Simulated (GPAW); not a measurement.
# Bands by layer and vacuum level of the (211) face of bcc K (8-atom slab), part 3 of 3

How far below the vacuum do the levels of the (211) face of bcc K (8-atom slab) lie, and where along the normal do they sit?

GPAW 26.7.0; DFT, PBEsol, PAW datasets of GPAW, plane waves, scalar-relativistic.

So far: The starting structure; Relaxing the atoms; Layer-resolved bands, DOS and potential.

## (3) Layer-resolved bands, DOS and potential (continued)

States with weight above 0.08 nearest the zero at (½,0) of the zone, within the window kept, -2.1 to 3.4 eV (levels that the program groups as degenerate share a row):

```csv
E (eV),"weight, total","weight, top","weight, middle"
-0.17,1.00,0.13,0.58
-0.17,1.00,0.12,0.59
0.09,1.00,0.29,0.21
0.09,1.00,0.31,0.16
0.48,1.00,0.31,0.34
0.56,1.00,0.33,0.32
0.99,1.00,0.29,0.31
1.09,1.00,0.22,0.46
1.47,1.00,0.22,0.35
1.61,1.00,0.36,0.14
```

States with weight above 0.08 nearest the zero at Γ of the zone, within the window kept, -2.1 to 3.4 eV (levels that the program groups as degenerate share a row):

```csv
E (eV),"weight, total","weight, top","weight, middle"
-1.30,1.00,0.33,0.33
-0.66,1.00,0.27,0.34
0.02,1.00,0.30,0.21
0.55,1.00,0.12,0.61
0.72,1.00,0.35,0.25
0.74,1.00,0.11,0.60
0.88,1.00,0.31,0.18
0.91,1.00,0.28,0.21
1.22,1.00,0.31,0.34
1.29,1.00,0.28,0.16
```

States with weight above 0.08 nearest the zero at (0,½) of the zone, within the window kept, -2.1 to 3.4 eV (levels that the program groups as degenerate share a row):

```csv
E (eV),"weight, total","weight, top","weight, middle"
0.41,2.00,0.26,1.19
0.46,2.00,0.30,1.05
0.65,2.00,0.52,0.52
0.73,2.00,0.64,0.32
1.05,2.00,0.64,0.66
1.13,2.00,0.48,0.91
1.55,2.00,0.53,0.71
1.71,2.00,0.68,0.50
1.97,2.00,0.79,0.22
2.33,2.00,0.67,0.36
```

States with weight above 0.08 nearest the zero at (½,½) of the zone, within the window kept, -2.1 to 3.4 eV (levels that the program groups as degenerate share a row):

```csv
E (eV),"weight, total","weight, top","weight, middle"
-1.34,2.00,0.28,1.12
-1.06,2.00,0.63,0.36
-0.58,2.00,0.63,0.66
0.01,2.00,0.52,0.71
0.72,2.00,0.62,0.43
1.29,2.00,0.70,0.50
1.83,2.00,0.55,0.43
2.51,2.00,0.54,0.61
2.75,2.00,0.34,0.32
2.99,2.00,0.33,0.92
```

The largest force component on a free atom is 0.040 eV/Å, a little over the usual target of 0.03 eV/Å.

## (4) Other settings

This step: DFT, PBEsol, PAW datasets of GPAW, plane waves, scalar-relativistic; changed: kpts = [9, 9, 1], occupations = "marzari-vanderbilt", width = 0.2 (GPAW 26.7.0).

Other settings are tried.

File run.py:

```python
import json
import numpy as np
from ase import Atoms
from ase.parallel import paropen
from gpaw import GPAW, PW, FermiDirac, Mixer, MixerDif, setup_paths

setup_paths.insert(0, '.')
atoms = Atoms(['K', 'K', 'K', 'K', 'K', 'K', 'K', 'K'],
              cell=[[8.664682, 0.0, 0.0], [-11.027777, 3.858918, 0.0], [0.0, 0.0, 27.931681]],
              scaled_positions=[[0.084224, 0.084226, 0.767073], [0.74902, 0.24902, 0.691004], [0.416736, 0.416734, 0.6146], [0.083333, 0.583333, 0.538184], [0.75, 0.75, 0.461816], [0.4166, 0.916598, 0.3854], [0.084311, 0.084313, 0.309], [0.749108, 0.249108, 0.232931]],
              pbc=(True, True, True))
params = dict(mode=PW(420),
              xc='PBEsol',
              kpts={'size': (9, 9, 1), 'gamma': True},
              occupations={'name': 'marzari-vanderbilt', 'width': 0.2},
              nbands=-31,
              maxiter=200,
              txt='gs.txt',
              mixer=Mixer(0.05, 8, 80))
atoms.calc = calc = GPAW(**params)
atoms.get_potential_energy()
ef = calc.get_fermi_level()
nk, ns = len(calc.get_ibz_k_points()), calc.get_number_of_spins()
out = dict(free=atoms.get_potential_energy(force_consistent=True), ef=ef, nel=calc.get_number_of_electrons(), cell=atoms.cell[:], frac=atoms.get_scaled_positions(wrap=False),
           eig=[[calc.get_eigenvalues(k, s) for k in range(nk)] for s in range(ns)], forces=atoms.get_forces(apply_constraint=False))
out['v'] = calc.get_electrostatic_potential().mean(axis=(0, 1))
dos = calc.dos(shift_fermi_level=False)
e = ef + np.arange(-30, 12, 0.05)
out['e'], out['dos'] = e - ef, dos.raw_dos(e, width=0.15)
with paropen('out.json', 'w') as f:
    json.dump(out, f, default=lambda a: a.tolist())
```

The run is started by

```console
> gpaw-setup -f PBEsol K > setup.log
> OMP_NUM_THREADS=1 mpirun -n 4 gpaw python run.py > run.log
```

Numbers of over 12 decimals in the logs are rounded to 6 here.

Log:

```text
__  _  _
 | _ |_)|_||  |
 |__||  | ||/\| - 26.7.0

units:  Angstrom and eV
cores:  4
OpenMP: True

Versions:

Paths:

Git-hashes:

OMP_NUM_THREADS: 1

Environment variables:
  GPAW_CPUPY:          False
  GPAW_DEBUG:          False
  GPAW_MPI_BACKEND:    cgpaw
  GPAW_MPI_OPTIONS:    None
  GPAW_NO_C_EXTENSION: False
  GPAW_NO_GPU_MPI:     False
  GPAW_TRACE:          False
  GPAW_USE_GPUS:       False

Input parameters:
  mode=PW(ecut=420.0),
  kpts=MonkhorstPack(size=(9, 9, 1), gamma=True),
  maxiter=200,
  mixer=Pulay(name='pulay', nmaxold=8, beta=0.05, weight=80, sigma=0.015, g_ss=None),
  nbands=-31,
  occupations=Occupations(name='marzari-vanderbilt', width=0.2),
  xc=XC(name='PBEsol')

Diagonalizing LCAO Hamiltonian
Converting LCAO to pw mode

                       K

                                 K

                     K

          K

                    K

         K

                       K

                                 K

Atoms  # Å, Bohr magnetons
|   | symbol |         x |        y |         z |    initial magnetic moments |
|---|--------|-----------|----------|-----------|-----------------------------|
| 0 |      K | -0.199051 | 0.325021 | 21.425638 | ( 0.0000,  0.0000,  0.0000) |
| 1 |      K |  3.743883 | 0.960948 | 19.300903 | ( 0.0000,  0.0000,  0.0000) |
| 2 |      K | -0.984765 | 1.608142 | 17.166811 | ( 0.0000,  0.0000,  0.0000) |
| 3 |      K | -5.710812 | 2.251034 | 15.032384 | ( 0.0000,  0.0000,  0.0000) |
| 4 |      K | -1.772321 | 2.894189 | 12.899297 | ( 0.0000,  0.0000,  0.0000) |
| 5 |      K | -6.498332 | 3.537077 | 10.764870 | ( 0.0000,  0.0000,  0.0000) |
| 6 |      K | -0.199257 | 0.325357 |  8.630889 | ( 0.0000,  0.0000,  0.0000) |
| 7 |      K |  3.743675 | 0.961287 |  6.506154 | ( 0.0000,  0.0000,  0.0000) |

Unit cell  # Å
| periodic |          x |        y |         z |   lengths |     angles |
|----------|------------|----------|-----------|-----------|------------|
|      yes |   8.664682 | 0.000000 |  0.000000 |  8.664682 |  90.000000 |
|      yes | -11.027777 | 3.858918 |  0.000000 | 11.683455 |  90.000000 |
|      yes |   0.000000 | 0.000000 | 27.931681 | 27.931681 | 160.713675 |

Number of symmetries: 1
Symmetry operations  # r_c * U_cc + t_c -> r_c
|   | kind |            matrix            |
|---|------|------------------------------|
| 0 |  E   |  1, 0, 0,  0, 1, 0,  0, 0, 1 |

BZ-sampling:
  Number of BZ points: 81
  Number of IBZ points: 41

  Monkhorst-Pack size: [9, 9, 1]
  Monkhorst-Pack shift: [0, 0, 0]

K-points  # in reciprocal-cell coordinates
|     |                                coordinates |     weight |
|-----|--------------------------------------------|------------|
|   0 | (  0.00000000,   0.00000000,   0.00000000) | 0.01234568 |
|   1 | (  0.00000000,   0.11111111,   0.00000000) | 0.02469136 |
|   2 | (  0.00000000,   0.22222222,   0.00000000) | 0.02469136 |
|   3 | (  0.00000000,   0.33333333,   0.00000000) | 0.02469136 |
|   4 | (  0.00000000,   0.44444444,   0.00000000) | 0.02469136 |
|   5 | (  0.11111111,  -0.44444444,   0.00000000) | 0.02469136 |
|   6 | (  0.11111111,  -0.33333333,   0.00000000) | 0.02469136 |
|   7 | (  0.11111111,  -0.22222222,   0.00000000) | 0.02469136 |
|   8 | (  0.11111111,  -0.11111111,   0.00000000) | 0.02469136 |
|   9 | (  0.11111111,   0.00000000,   0.00000000) | 0.02469136 |
| ... |                                            |            |
|  40 | (  0.44444444,   0.44444444,   0.00000000) | 0.02469136 |

Plane wave coefficients: 18359
Cutoff: 420.0 eV

Spin-components: 1 (collinear spins)
Bands:           67
Projectors:      40
Spin-degeneracy: 2
Datatype:        complex128

  Storage: CPU
  Wave functions: 806_914_768 bytes (201_728_692 per core)
  Projectors: 264_957_088 bytes (66_239_272 per core)

Parallelization:
  kpt:    4
  domain: 1
  band:   1

Density:
  Valence electrons: 72.0
  Components: 1
  Grid points: [ 42  56 135]
  Charge: 0.0  # |e|

Potential:
  Grid points: [ 42  56 135]

species:
  K:
    name:    Potassium
    Z:       19.0
    valence: 9
    core:    10
    charge:  0.0  # [|e|]
    compensation charges:
      type: gauss
      rc: 0.35  # [Å]
      lmax: 2
    cutoffs:
      filter: 1.91  # [Å]
      core: 1.27  # [Å]
    projectors
    | kind |    occ | energy [eV] | rcut [Å] |
    |------|--------|-------------|----------|
    |   3s |  2.000 |     -35.262 |    1.122 |
    |   4s |  1.000 |      -2.301 |    1.122 |
    |   3p |  6.000 |     -18.797 |    1.106 |
    |    p |        |       8.414 |    1.106 |
    |    d |        |       0.000 |    0.937 |

    Using partial waves for K as LCAO basis

Reference energy: -130883.404471  # eV

eigensolver:
  PPCG
  Converge bands: occupied
  niter=2

density mixing:
  Pulay-Mixer
  Linear mixing parameters: 0.05
  Old densities: 8
  Fourier metric: weight=80, sigma=0.015

occupation numbers:
  Marzari-Vanderbilt:
    width: 0.2000  # eV

poisson solver:
  ecut: 3360.0  # eV

xc functional:
  name: PBEsol with 2 nearest neighbor stencil

Initialization done in: 8.647 s

convergence criteria:
- Maximum [total energy] change in last 3 cyles: 0.0005 eV / valence electron
- Maximum integral of absolute [dens]ity change: 0.0001 electrons / valence electron
- Maximum integral of absolute [eigenst]ate change: 4e-08 eV^2 / valence electron
maximum number of iterations: 200

SCF iterations
|iter     |     time |      energy | eigst |  dens |
|---------|----------|-------------|-------|-------|
|iter:   1|       0s |  -11.432388 | +0.02 |       |
|iter:   2|      23s |  -11.243774 | -1.81 | -1.24 |
|iter:   3|      47s |  -10.044151 | -1.63 | -1.27 |
|iter:   4|      71s |   -9.717788 | -2.11 | -1.51 |
|iter:   5|      95s |   -9.634607 | -2.59 | -1.65 |
|iter:   6|     119s |   -9.636002 | -3.69 | -1.71 |
|iter:   7|     142s |   -9.674323 | -3.13 | -1.74 |
|iter:   8|     165s |   -9.660462 | -4.48 | -1.98 |
|iter:   9|     187s |   -9.653279c| -3.58 | -2.12 |
|iter:  10|     210s |   -9.653317c| -5.10 | -3.04 |
|iter:  11|     232s |   -9.653368c| -5.77 | -3.17 |
|iter:  12|     256s |   -9.653425c| -5.99 | -3.32 |
|iter:  13|     279s |   -9.653432c| -7.20 | -3.57 |
|iter:  14|     302s |   -9.653448c| -7.04 | -3.70 |
|iter:  15|     326s |   -9.653451c| -8.07c| -4.09c|

Converged in 15 steps
SCF loop duration: 348.023 s (23.202 s/step)
Energy contributions relative to reference atoms: (reference = -130883.404471)

Energy contributions:
  Kinetic:         -26.966010
  Coulomb:          31.288059
  Zero:             -5.207498
  External:          0.000000
  Xc:               -8.766383
  Entropy:          -0.001618
  Spinorbit:         0.000000
  ----------------------------
  Free energy:      -9.653451
  Extrapolated:     -9.653451

dipole moment: (-20.058566, -9.591776, -0.000104)  # |e|*Ang

Fermi level: -0.160
Eigenvalues  # (at kpt = [0.000, 0.000, 0.000])
| band index |      eig [eV] | occ [0-2] |
|------------|---------------|-----------|
|          0 |       -32.492 |     2.000 |
|        ... |               |           |
|         28 |       -15.681 |     2.000 |
|         29 |       -15.678 |     2.000 |
|         30 |       -15.670 |     2.000 |
|         31 |       -15.669 |     2.000 |
|         32 |        -2.266 |     2.000 |
|         33 |        -1.952 |     2.000 |
|         34 |        -1.456 |     2.000 |
|         35 |        -0.820 |     2.001 |
|         36 |        -0.139 |     0.664 |
|         37 |         0.388 |     0.000 |
|         38 |         0.560 |     0.000 |
|         39 |         0.579 |     0.000 |
|         40 |         0.720 |     0.000 |
|         41 |         0.758 |     0.000 |
|         42 |         1.065 |     0.000 |
|         43 |         1.131 |     0.000 |
|        ... |               |           |
|         66 |         4.637 |     0.000 |

No gap
No difference between direct/indirect transitions

Forces  # eV/Ang
|        x |        y |        z |
|----------|----------|----------|
| -0.01365 |  0.02220 | -0.04423 |  # K    0
|  0.01486 | -0.02428 |  0.01442 |  # K    1
| -0.00106 |  0.00185 |  0.01410 |  # K    2
| -0.00014 | -0.00014 |  0.00660 |  # K    3
| -0.00002 |  0.00014 | -0.00790 |  # K    4
|  0.00127 | -0.00187 | -0.01381 |  # K    5
| -0.01493 |  0.02434 | -0.01322 |  # K    6
|  0.01356 | -0.02221 |  0.04468 |  # K    7

Force computation time: 1.111  # s
```

Run time: 6 min. Hardware: 4 MPI ranks of Intel Xeon 6975P-C (Granite Rapids), shared host; 24 min of CPU time.

The run finished with changed settings (kpts = [9, 9, 1], occupations = "marzari-vanderbilt" and width = 0.2); it serves as a test.

The two runs compared:

```csv
quantity,this run,sound run,difference
free energy (eV),-9.6535,-9.6667,0.0133
Fermi energy (eV),-0.15969,-0.15785,-0.00184
"work function, upper face (eV)",2.2356,2.2343,0.00130
"work function, lower face (eV)",2.2356,2.2343,0.00130
DOS at the Fermi level (states/eV/cell),6.117,6.701,-0.584
```

## (5) What came out

```json
{
  "work function": "2.23 eV",
  "states held at the top": "2.79 eV at (½,0) (42 % on each face); 2.81 eV at (½,0) (45 % on each face)"
}
```

The Fermi level of the (211) face of bcc K (8-atom slab) lies 2.23 eV below the vacuum. 2 levels of weight over 0.3 between −3.0 and 3.0 eV at the labelled points keep to the outer layers (over 36 % in the top region, under 6 % in the middle), as surface states do (in so thin a slab a quantum-well level with a node in the middle can look the same); of these the nearest to the zero is at 2.79 eV ((½,0)), an empty state that only inverse or two-photon photoemission would see. Small or evenly spaced maxima in the DOS and spectra can be ripples of the k-mesh or the slab's few quantum-well levels.

[Logs are printed without paths, hosts, clocks, repeated set-up lines and the standing remarks that a program may print on its own settings, such as how far it seeks lower states.]

[Hosts, paths, dates, database ids (printed as entryN), source tags and the programs' standing remarks are cut or masked in the printed files.]

[Maps of the electrostatic potential energy from the unnamed code leave out the sawtooth potential of an applied field or a dipole correction, so their vacuum need not be flat; work functions include it.]
